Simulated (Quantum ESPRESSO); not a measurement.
# PbSe (Clausthalite): what a setting does to the phonons, part 2 of 3

Aim: how the phonons of PbSe (Clausthalite) move with one setting, and at what cost.

Quantum ESPRESSO 7.5; DFT LDA, scalar-relativistic, plane waves, GBRV ultrasoft pseudopotentials.

So far. Step 2 (A first look): A gap of 0.19 eV on this mesh is too small to trust, so smearing is kept; the start stands at -2.3 GPa. Step 4 (Ground state): The cell stands at 0.012 GPa, close enough for phonons. The relaxed cell has a = 6.036 Å (conventional setting).

### Step 5. Linear response at Γ

At q = 0 one unit cell holds all displacements; symmetry groups them into irreducible representations that are solved one by one. With smeared occupations no response to a homogeneous field can be asked.

File ph.in:

```
phonons
 &inputph
    prefix='x',
    outdir='./tmp',
    fildyn='g.dyn',
    tr2_ph=1.0d-18,
    alpha_mix(1)=0.4,
    nmix_ph=8,
 /
0.000000000000 0.000000000000 0.000000000000
```

On the command line:

```
OMP_NUM_THREADS=1 mpirun -n 4 ph.x -nk 4 -in ph.in > ph.out
```

The log of the run:

```text
[banners, grids, parts of the stress and lines that vanish by symmetry left out]
[banner, memory and clock lines left out]
Program PHONON v.7.5

     ./tmp/x.save/

     IMPORTANT: XC functional enforced from input :
     Exchange-correlation= PZ
                           (   1   1   0   0   0   0   0)
     Any further DFT definition will be discarded
     Please, verify this is what you really want

     G-vector sticks info

     Check: negative core charge=   -0.000003

     negative rho (up, down):  1.643E-02 0.000E+00
     Reading collected, re-writing distributed wavefunctions in ./tmp/

     Number and degeneracy of irreps per q-point
       N         xq(1)         xq(2)         xq(3)   N irreps
       1   0.000000000   0.000000000   0.000000000       2
        3   3

     Calculation of q =    0.0000000   0.0000000   0.0000000

     phonons

     bravais-lattice index     =            0
     lattice parameter (alat)  =       8.0661  a.u.
     unit-cell volume          =     371.0832 (a.u.)^3
     number of atoms/cell      =            2
     number of atomic types    =            2
     kinetic-energy cut-off    =      40.0000  Ry
     charge density cut-off    =     240.0000  Ry
     convergence threshold     =      1.0E-18
     beta                      =       0.4000
     number of iterations used =            8
     Exchange-correlation= PZ
                           (   1   1   0   0   0   0   0)

     celldm(1)=    8.06607  celldm(2)=    0.00000  celldm(3)=    0.00000
     celldm(4)=    0.00000  celldm(5)=    0.00000  celldm(6)=    0.00000

     crystal axes: (cart. coord. in units of alat)
               a(1) = ( -0.7071  0.0000  0.7071 )
               a(2) = (  0.0000  0.7071  0.7071 )
               a(3) = ( -0.7071  0.7071  0.0000 )

     reciprocal axes: (cart. coord. in units 2 pi/alat)
               b(1) = ( -0.7071 -0.7071  0.7071 )
               b(2) = (  0.7071  0.7071  0.7071 )
               b(3) = ( -0.7071  0.7071 -0.7071 )

     Atoms inside the unit cell:

     Cartesian axes

     site n.  atom      mass           positions (alat units)
        1  Pb    207.2000   tau(    1) = (    0.00000    0.00000    0.00000  )
        2  Se     78.9710   tau(    2) = (   -0.70711    0.70711    0.70711  )

     Computing dynamical matrix for
                    q = (   0.0000000   0.0000000   0.0000000 )

     49 Sym.Ops. (with q -> -q+G )

     G cutoff =  395.5266  (  23289 G-vectors)     FFT grid: ( 40, 40, 40)
     G cutoff =  263.6844  (  12627 G-vectors)  smooth grid: ( 36, 36, 36)

     number of k points=    72  Gaussian smearing, width (Ry)=  0.0020
                       cart. coord. in units 2pi/alat
        k(    1) = (   0.0000000   0.0000000   0.0000000), wk =   0.0011574
        k(    2) = (  -0.0589256   0.0589256  -0.0589256), wk =   0.0092593
        k(    3) = (  -0.1178511   0.1178511  -0.1178511), wk =   0.0092593
        [... further k-points left out ...]

     PseudoPot. # 1 for Pb read from file:
     ./pseudo/Pb.upf
     Pseudo is Ultrasoft + core correction, Zval = 14.0
     Using radial grid of  899 points,  6 beta functions with:
                l(1) =   0
                l(2) =   0
                l(3) =   1
                l(4) =   1
                l(5) =   2
                l(6) =   2
     Q(r) pseudized with  6 coefficients,  rinner =    1.000   1.000   1.000
                                                       1.000   1.000

     PseudoPot. # 2 for Se read from file:
     ./pseudo/Se.upf
     Pseudo is Ultrasoft + core correction, Zval =  6.0
     Using radial grid of  877 points,  6 beta functions with:
                l(1) =   0
                l(2) =   0
                l(3) =   1
                l(4) =   1
                l(5) =   2
                l(6) =   2
     Q(r) pseudized with  8 coefficients,  rinner =    1.300   1.300   1.300
                                                       1.300   1.300

     Mode symmetry, O_h (m-3m)  point group:

     Atomic displacements:
     There are    2 irreducible representations

     Representation     1      3 modes -  To be done

     Representation     2      3 modes -  To be done

     Alpha used in Ewald sum =   2.3000

     negative rho (up, down):  1.643E-02 0.000E+00

     Representation #   1 modes #   1   2   3

     Self-consistent Calculation
      iter #   1   av.it.:   4.9
      thresh= 1.000E-02 alpha_mix =  0.400 |ddv_scf|^2 =  1.007E-07
      iter #   2   av.it.:  14.2
      thresh= 3.173E-05 alpha_mix =  0.400 |ddv_scf|^2 =  1.285E-08
      iter #   3   av.it.:  14.6
      thresh= 1.133E-05 alpha_mix =  0.400 |ddv_scf|^2 =  1.644E-09
      iter #   4   av.it.:  15.8
      thresh= 4.055E-06 alpha_mix =  0.400 |ddv_scf|^2 =  3.172E-11
      iter #   5   av.it.:  16.0
      thresh= 5.632E-07 alpha_mix =  0.400 |ddv_scf|^2 =  1.033E-12
      iter #   6   av.it.:  16.8
      thresh= 1.016E-07 alpha_mix =  0.400 |ddv_scf|^2 =  1.482E-14
      iter #   7   av.it.:  17.2
      thresh= 1.217E-08 alpha_mix =  0.400 |ddv_scf|^2 =  9.528E-16
      iter #   8   av.it.:  17.3
      thresh= 3.087E-09 alpha_mix =  0.400 |ddv_scf|^2 =  4.308E-18
      iter #   9   av.it.:  16.2
      thresh= 2.076E-10 alpha_mix =  0.400 |ddv_scf|^2 =  6.460E-19

     End of self-consistent calculation

     Convergence has been achieved

     Representation #   2 modes #   4   5   6

     Self-consistent Calculation
      iter #   1   av.it.:   7.7
      thresh= 1.000E-02 alpha_mix =  0.400 |ddv_scf|^2 =  2.329E-06
      iter #   2   av.it.:  14.3
      thresh= 1.526E-04 alpha_mix =  0.400 |ddv_scf|^2 =  2.972E-08
      iter #   3   av.it.:  16.7
      thresh= 1.724E-05 alpha_mix =  0.400 |ddv_scf|^2 =  2.639E-09
      iter #   4   av.it.:  17.1
      thresh= 5.137E-06 alpha_mix =  0.400 |ddv_scf|^2 =  1.506E-10
      iter #   5   av.it.:  17.3
      thresh= 1.227E-06 alpha_mix =  0.400 |ddv_scf|^2 =  2.672E-12
      iter #   6   av.it.:  16.1
      thresh= 1.635E-07 alpha_mix =  0.400 |ddv_scf|^2 =  8.128E-14
      iter #   7   av.it.:  16.2
      thresh= 2.851E-08 alpha_mix =  0.400 |ddv_scf|^2 =  1.852E-15
      iter #   8   av.it.:  16.8
      thresh= 4.303E-09 alpha_mix =  0.400 |ddv_scf|^2 =  4.714E-18
      iter #   9   av.it.:  15.3
      thresh= 2.171E-10 alpha_mix =  0.400 |ddv_scf|^2 =  1.396E-18
      iter #  10   av.it.:  16.6
      thresh= 1.181E-10 alpha_mix =  0.400 |ddv_scf|^2 =  3.088E-21

     End of self-consistent calculation

     Convergence has been achieved

     Number of q in the star =    1
     List of q in the star:
          1   0.000000000   0.000000000   0.000000000

     Diagonalizing the dynamical matrix

     q = (    0.000000000   0.000000000   0.000000000 )

 **************************************************************************
     freq (    1) =      -0.135203 [THz] =      -4.509891 [cm-1]
     freq (    2) =      -0.135203 [THz] =      -4.509891 [cm-1]
     freq (    3) =      -0.135203 [THz] =      -4.509891 [cm-1]
     freq (    4) =       1.222528 [THz] =      40.779154 [cm-1]
     freq (    5) =       1.222528 [THz] =      40.779154 [cm-1]
     freq (    6) =       1.222528 [THz] =      40.779154 [cm-1]
 **************************************************************************

     Mode symmetry, O_h (m-3m)  point group:

     freq (   1-   3) =         -4.5  [cm-1]   --> T_1u G_15  G_4- I
     freq (   4-   6) =         40.8  [cm-1]   --> T_1u G_15  G_4- I
```

Elapsed: 55 s, on 4 MPI ranks of AMD EPYC 9R45 (Zen 5), shared host.

Read from the output:

| Item | Value |
| --- | --- |
| largest acoustic frequency at the zone centre before the sum rule | -4.51 cm⁻¹ |
| highest optical zone-centre mode (no LO-TO term) | 40.78 cm⁻¹ |
| lowest optical zone-centre mode | 40.78 cm⁻¹ |

The acoustic modes at Γ come out as far as 4.5 cm⁻¹ from zero, where they should vanish, a small numerical error.

### Step 6. Zone-centre analysis

A rigid shift of the crystal must cost nothing, but grids and finite bases break this; the acoustic sum rule is imposed before the matrix is diagonalised again.

File dynmat.in:

```
 &input
    fildyn='g.dyn',
    asr='simple',
    fileig='dynmat.eig',
 /
```

On the command line:

```
dynmat.x -in dynmat.in > dynmat.out
```

The log of the run:

```text
[banner, memory and clock lines left out]
Program DYNMAT v.7.5

     Reading Dynamical Matrix from file g.dyn
     ...Force constants read
     ...epsilon and Z* not read (not found on file)
     A direction for q was not specified:TO-LO splitting will be absent

     Polarizability (A^3 units)
     multiply by 1.000000 for Clausius-Mossotti correction
         0.000000    0.000000    0.000000
         0.000000    0.000000    0.000000
         0.000000    0.000000    0.000000

     IR activities are in (D/A)^2/amu units

# mode   [cm-1]    [THz]      IR
    1     -0.00   -0.0000    0.0000
    2      0.00    0.0000    0.0000
    3      0.00    0.0000    0.0000
    4     41.29    1.2380    0.0000
    5     41.29    1.2380    0.0000
    6     41.29    1.2380    0.0000
```

Run time: 0.57 s. Hardware: 1 thread.

This step gave:

```yaml
highest_optical_zone_centre_mode_no_lo_to_term: 41.29 cm⁻¹
lowest_optical_zone_centre_mode: 41.29 cm⁻¹
```

Unit eigenvectors of the mass-weighted matrix after the sum rule; no LO-TO term. Modes at Γ, with each element's share of the kinetic energy:

| mode | frequency (cm⁻¹) | symmetry | Pb % | Se % |
| --- | --- | --- | --- | --- |
| 1 | 0.0 | acoustic | 72 | 28 |
| 2 | 0.0 | acoustic | 72 | 28 |
| 3 | 0.0 | acoustic | 72 | 28 |
| 4 | 41.3 | T1u | 28 | 72 |
| 5 | 41.3 | T1u | 28 | 72 |
| 6 | 41.3 | T1u | 28 | 72 |

Displacements in mode 5 (41.3 cm⁻¹), the largest set to 1:
```
Pb1  0.00  0.00 -0.38
Se2  0.00  0.00  1.00
```

The rule also moves an optical mode by 0.5 cm⁻¹.

### Step 7. Self-consistent run for the response, k mesh 2×2×2

The response is a sum over the zone, so the k mesh is scanned at a fixed cell.

File scf.in:

```
 &control
    calculation='scf',
    prefix='x',
    outdir='./tmp',
    pseudo_dir='./pseudo',
    tprnfor=.true.,
    tstress=.true.,
 /
 &system
    ibrav=0,
    nat=2,
    ntyp=2,
    ecutwfc=40.0,
    ecutrho=240.0,
    occupations='smearing',
    smearing='gaussian',
    degauss=0.002,
 /
 &electrons
    conv_thr=1.0d-12,
    mixing_beta=0.7,
    electron_maxstep=100,
 /
ATOMIC_SPECIES
 Pb    207.2000  Pb.upf
 Se     78.9710  Se.upf
CELL_PARAMETERS angstrom
    -3.018201419    0.000000000    3.018201419
     0.000000000    3.018201419    3.018201419
    -3.018201419    3.018201419    0.000000000
ATOMIC_POSITIONS crystal
 Pb     0.000000000   0.000000000   0.000000000
 Se     0.500000000   0.500000000   0.500000000
K_POINTS automatic
 2 2 2 0 0 0
```

On the command line:

```
OMP_NUM_THREADS=1 mpirun -n 4 pw.x -nk 2 -in scf.in > scf.out
```

The log of the run:

```text
[banners, grids, parts of the stress and lines that vanish by symmetry left out]
[banner, memory and clock lines left out]
Program PWSCF v.7.5

[...]
kinetic-energy cutoff     =      40.0000  Ry
     charge density cutoff     =     240.0000  Ry
     scf convergence threshold =      1.0E-12
[...]
Exchange-correlation= SLA  PZ   NOGX NOGC
                           (   1   1   0   0   0   0   0)
[...]
48 Sym. Ops., with inversion, found
[...]
number of k points=     3  Gaussian smearing, width (Ry)=  0.0020
[...]
End of self-consistent calculation
[...]
the Fermi energy is     8.5250 ev
!    total energy              =    -207.17290172 Ry
[...]
convergence has been achieved in  17 iterations
[...]
atom    1 type  1   force =    -0.00000000   -0.00000000   -0.00000000
     atom    2 type  2   force =     0.00000000    0.00000000    0.00000000
     Total force =     0.000000     Total SCF correction =     0.000000
[...]
total   stress  (Ry/bohr**3)                   (kbar)     P=       21.96
[...]
XML data file, charge density, pseudopotentials, collected wavefunctions
```

Run time: 2.2 s. Hardware: 4 MPI ranks.

### Step 8. Linear response at Γ, k mesh 2×2×2

It starts from a fresh copy of the ground state of step 7.

ph.in: that of step 5 with these lines changed.

```diff
@@ -4,3 +4,3 @@
     outdir='./tmp',
-    fildyn='g.dyn',
+    fildyn='s.dyn',
     tr2_ph=1.0d-18,
```

On the command line:

```
OMP_NUM_THREADS=1 mpirun -n 4 ph.x -nk 2 -in ph.in > ph.out
```

The log of the run:

```text
[banners, grids, parts of the stress and lines that vanish by symmetry left out]
[banner, memory and clock lines left out]
Program PHONON v.7.5

[...]
Exchange-correlation= PZ
                           (   1   1   0   0   0   0   0)
[...]
kinetic-energy cut-off    =      40.0000  Ry
     charge density cut-off    =     240.0000  Ry
     convergence threshold     =      1.0E-18
[...]
Exchange-correlation= PZ
                           (   1   1   0   0   0   0   0)
[...]
q = (   0.0000000   0.0000000   0.0000000 )
     49 Sym.Ops. (with q -> -q+G )
     G cutoff =  395.5266  (  11643 G-vectors)     FFT grid: ( 40, 40, 40)
     G cutoff =  263.6844  (   6314 G-vectors)  smooth grid: ( 36, 36, 36)
     number of k points=     3  Gaussian smearing, width (Ry)=  0.0020
[...]
Mode symmetry, O_h (m-3m)  point group:
[...]
Representation #   1 modes #   1   2   3
[...]
End of self-consistent calculation
     Convergence has been achieved
     Representation #   2 modes #   4   5   6
[...]
End of self-consistent calculation
     Convergence has been achieved
[...]
q = (    0.000000000   0.000000000   0.000000000 )
[...]
freq (    1) =      -9.296444 [THz] =    -310.096009 [cm-1]
     freq (    2) =      -9.296444 [THz] =    -310.096009 [cm-1]
     freq (    3) =      -9.296444 [THz] =    -310.096009 [cm-1]
     freq (    4) =      -0.144213 [THz] =      -4.810441 [cm-1]
     freq (    5) =      -0.144213 [THz] =      -4.810441 [cm-1]
     freq (    6) =      -0.144213 [THz] =      -4.810441 [cm-1]
[...]
Mode symmetry, O_h (m-3m)  point group:
     freq (   1-   3) =       -310.1  [cm-1]   --> T_1u G_15  G_4- I
     freq (   4-   6) =         -4.8  [cm-1]   --> T_1u G_15  G_4- I
```

Wall time 8.5 s (4 MPI ranks).

### Step 9. Ground state, k mesh 3×3×3

scf.in: that of step 7 with these lines changed.

```diff
@@ -34,2 +34,2 @@
 K_POINTS automatic
- 2 2 2 0 0 0
+ 3 3 3 0 0 0
```

On the command line:

```
OMP_NUM_THREADS=1 mpirun -n 4 pw.x -nk 4 -in scf.in > scf.out
```

The log of the run:

```text
[banners, grids, parts of the stress and lines that vanish by symmetry left out]
[banner, memory and clock lines left out]
Program PWSCF v.7.5

[...]
kinetic-energy cutoff     =      40.0000  Ry
     charge density cutoff     =     240.0000  Ry
     scf convergence threshold =      1.0E-12
[...]
Exchange-correlation= SLA  PZ   NOGX NOGC
                           (   1   1   0   0   0   0   0)
[...]
48 Sym. Ops., with inversion, found
[...]
number of k points=     4  Gaussian smearing, width (Ry)=  0.0020
[...]
End of self-consistent calculation
[...]
the Fermi energy is     8.0931 ev
!    total energy              =    -207.30492699 Ry
[...]
convergence has been achieved in  12 iterations
[...]
atom    1 type  1   force =     0.00000000    0.00000000    0.00000000
     atom    2 type  2   force =     0.00000000   -0.00000000    0.00000000
     Total force =     0.000000     Total SCF correction =     0.000000
[...]
total   stress  (Ry/bohr**3)                   (kbar)     P=      -11.24
[...]
XML data file, charge density, pseudopotentials, collected wavefunctions
```

Elapsed: 2.3 s, on 4 MPI ranks; 8.4 s of CPU time.

### Step 10. Zone-centre response, k mesh 3×3×3

It starts from a fresh copy of the ground state of step 9.

ph.in is that of step 8.

On the command line:

```
OMP_NUM_THREADS=1 mpirun -n 4 ph.x -nk 4 -in ph.in > ph.out
```

The log of the run:

```text
[banners, grids, parts of the stress and lines that vanish by symmetry left out]
[banner, memory and clock lines left out]
Program PHONON v.7.5

[...]
Exchange-correlation= PZ
                           (   1   1   0   0   0   0   0)
[...]
kinetic-energy cut-off    =      40.0000  Ry
     charge density cut-off    =     240.0000  Ry
     convergence threshold     =      1.0E-18
[...]
Exchange-correlation= PZ
                           (   1   1   0   0   0   0   0)
[...]
q = (   0.0000000   0.0000000   0.0000000 )
     49 Sym.Ops. (with q -> -q+G )
     G cutoff =  395.5266  (  23289 G-vectors)     FFT grid: ( 40, 40, 40)
     G cutoff =  263.6844  (  12627 G-vectors)  smooth grid: ( 36, 36, 36)
     number of k points=     4  Gaussian smearing, width (Ry)=  0.0020
[...]
Mode symmetry, O_h (m-3m)  point group:
[...]
Representation #   1 modes #   1   2   3
[...]
End of self-consistent calculation
     Convergence has been achieved
     Representation #   2 modes #   4   5   6
[...]
End of self-consistent calculation
     Convergence has been achieved
[...]
q = (    0.000000000   0.000000000   0.000000000 )
[...]
freq (    1) =      -0.145086 [THz] =      -4.839541 [cm-1]
     freq (    2) =      -0.145086 [THz] =      -4.839541 [cm-1]
     freq (    3) =      -0.145086 [THz] =      -4.839541 [cm-1]
     freq (    4) =       0.649898 [THz] =      21.678254 [cm-1]
     freq (    5) =       0.649898 [THz] =      21.678254 [cm-1]
     freq (    6) =       0.649898 [THz] =      21.678254 [cm-1]
[...]
Mode symmetry, O_h (m-3m)  point group:
     freq (   1-   3) =         -4.8  [cm-1]   --> T_1u G_15  G_4- I
     freq (   4-   6) =         21.7  [cm-1]   --> T_1u G_15  G_4- I
```

It took 10 s on 4 MPI ranks.

### Step 11. Ground state, k mesh 4×4×4

scf.in: that of step 9 with these lines changed.

```diff
@@ -34,2 +34,2 @@
 K_POINTS automatic
- 3 3 3 0 0 0
+ 4 4 4 0 0 0
```

On the command line:

```
OMP_NUM_THREADS=1 mpirun -n 4 pw.x -nk 4 -in scf.in > scf.out
```

The log of the run:

```text
[banners, grids, parts of the stress and lines that vanish by symmetry left out]
[banner, memory and clock lines left out]
Program PWSCF v.7.5

[...]
kinetic-energy cutoff     =      40.0000  Ry
     charge density cutoff     =     240.0000  Ry
     scf convergence threshold =      1.0E-12
[...]
Exchange-correlation= SLA  PZ   NOGX NOGC
                           (   1   1   0   0   0   0   0)
[...]
48 Sym. Ops., with inversion, found
[...]
number of k points=     8  Gaussian smearing, width (Ry)=  0.0020
[...]
End of self-consistent calculation
[...]
the Fermi energy is     8.5321 ev
!    total energy              =    -207.29403792 Ry
[...]
convergence has been achieved in  10 iterations
[...]
atom    1 type  1   force =     0.00000000   -0.00000000    0.00000000
     atom    2 type  2   force =     0.00000000    0.00000000   -0.00000000
     Total force =     0.000000     Total SCF correction =     0.000000
[...]
total   stress  (Ry/bohr**3)                   (kbar)     P=       -1.37
[...]
XML data file, charge density, pseudopotentials, collected wavefunctions
```

Wall time 2.4 s (4 MPI ranks); 8.8 s of CPU time.

### Step 12. Linear response at Γ, k mesh 4×4×4

It starts from a fresh copy of the ground state of step 11.

ph.in is that of step 10.

On the command line:

```
OMP_NUM_THREADS=1 mpirun -n 4 ph.x -nk 4 -in ph.in > ph.out
```

The log of the run:

```text
[banners, grids, parts of the stress and lines that vanish by symmetry left out]
[banner, memory and clock lines left out]
Program PHONON v.7.5

[...]
Exchange-correlation= PZ
                           (   1   1   0   0   0   0   0)
[...]
kinetic-energy cut-off    =      40.0000  Ry
     charge density cut-off    =     240.0000  Ry
     convergence threshold     =      1.0E-18
[...]
Exchange-correlation= PZ
                           (   1   1   0   0   0   0   0)
[...]
q = (   0.0000000   0.0000000   0.0000000 )
     49 Sym.Ops. (with q -> -q+G )
     G cutoff =  395.5266  (  23289 G-vectors)     FFT grid: ( 40, 40, 40)
     G cutoff =  263.6844  (  12627 G-vectors)  smooth grid: ( 36, 36, 36)
     number of k points=     8  Gaussian smearing, width (Ry)=  0.0020
[...]
Mode symmetry, O_h (m-3m)  point group:
[...]
Representation #   1 modes #   1   2   3
[...]
End of self-consistent calculation
     Convergence has been achieved
     Representation #   2 modes #   4   5   6
[...]
End of self-consistent calculation
     Convergence has been achieved
[...]
q = (    0.000000000   0.000000000   0.000000000 )
[...]
freq (    1) =      -5.158095 [THz] =    -172.055532 [cm-1]
     freq (    2) =      -5.158095 [THz] =    -172.055532 [cm-1]
     freq (    3) =      -5.158095 [THz] =    -172.055532 [cm-1]
     freq (    4) =      -0.135350 [THz] =      -4.514780 [cm-1]
     freq (    5) =      -0.135350 [THz] =      -4.514780 [cm-1]
     freq (    6) =      -0.135350 [THz] =      -4.514780 [cm-1]
[...]
Mode symmetry, O_h (m-3m)  point group:
     freq (   1-   3) =       -172.1  [cm-1]   --> T_1u G_15  G_4- I
     freq (   4-   6) =         -4.5  [cm-1]   --> T_1u G_15  G_4- I
```

Elapsed: 13 s, on 4 MPI ranks; 50 s of CPU time.

(Part 2 of 3 ends here.)

[Host names and launcher messages were left out of these logs when they were recorded.]

[Logs are printed without paths, hosts, clocks, repeated set-up lines and the standing remarks that a program may print on its own settings, such as how far it seeks lower states.]

[Hosts, paths, dates, database ids (printed as entryN), source tags and the programs' standing remarks are cut or masked in the printed files.]
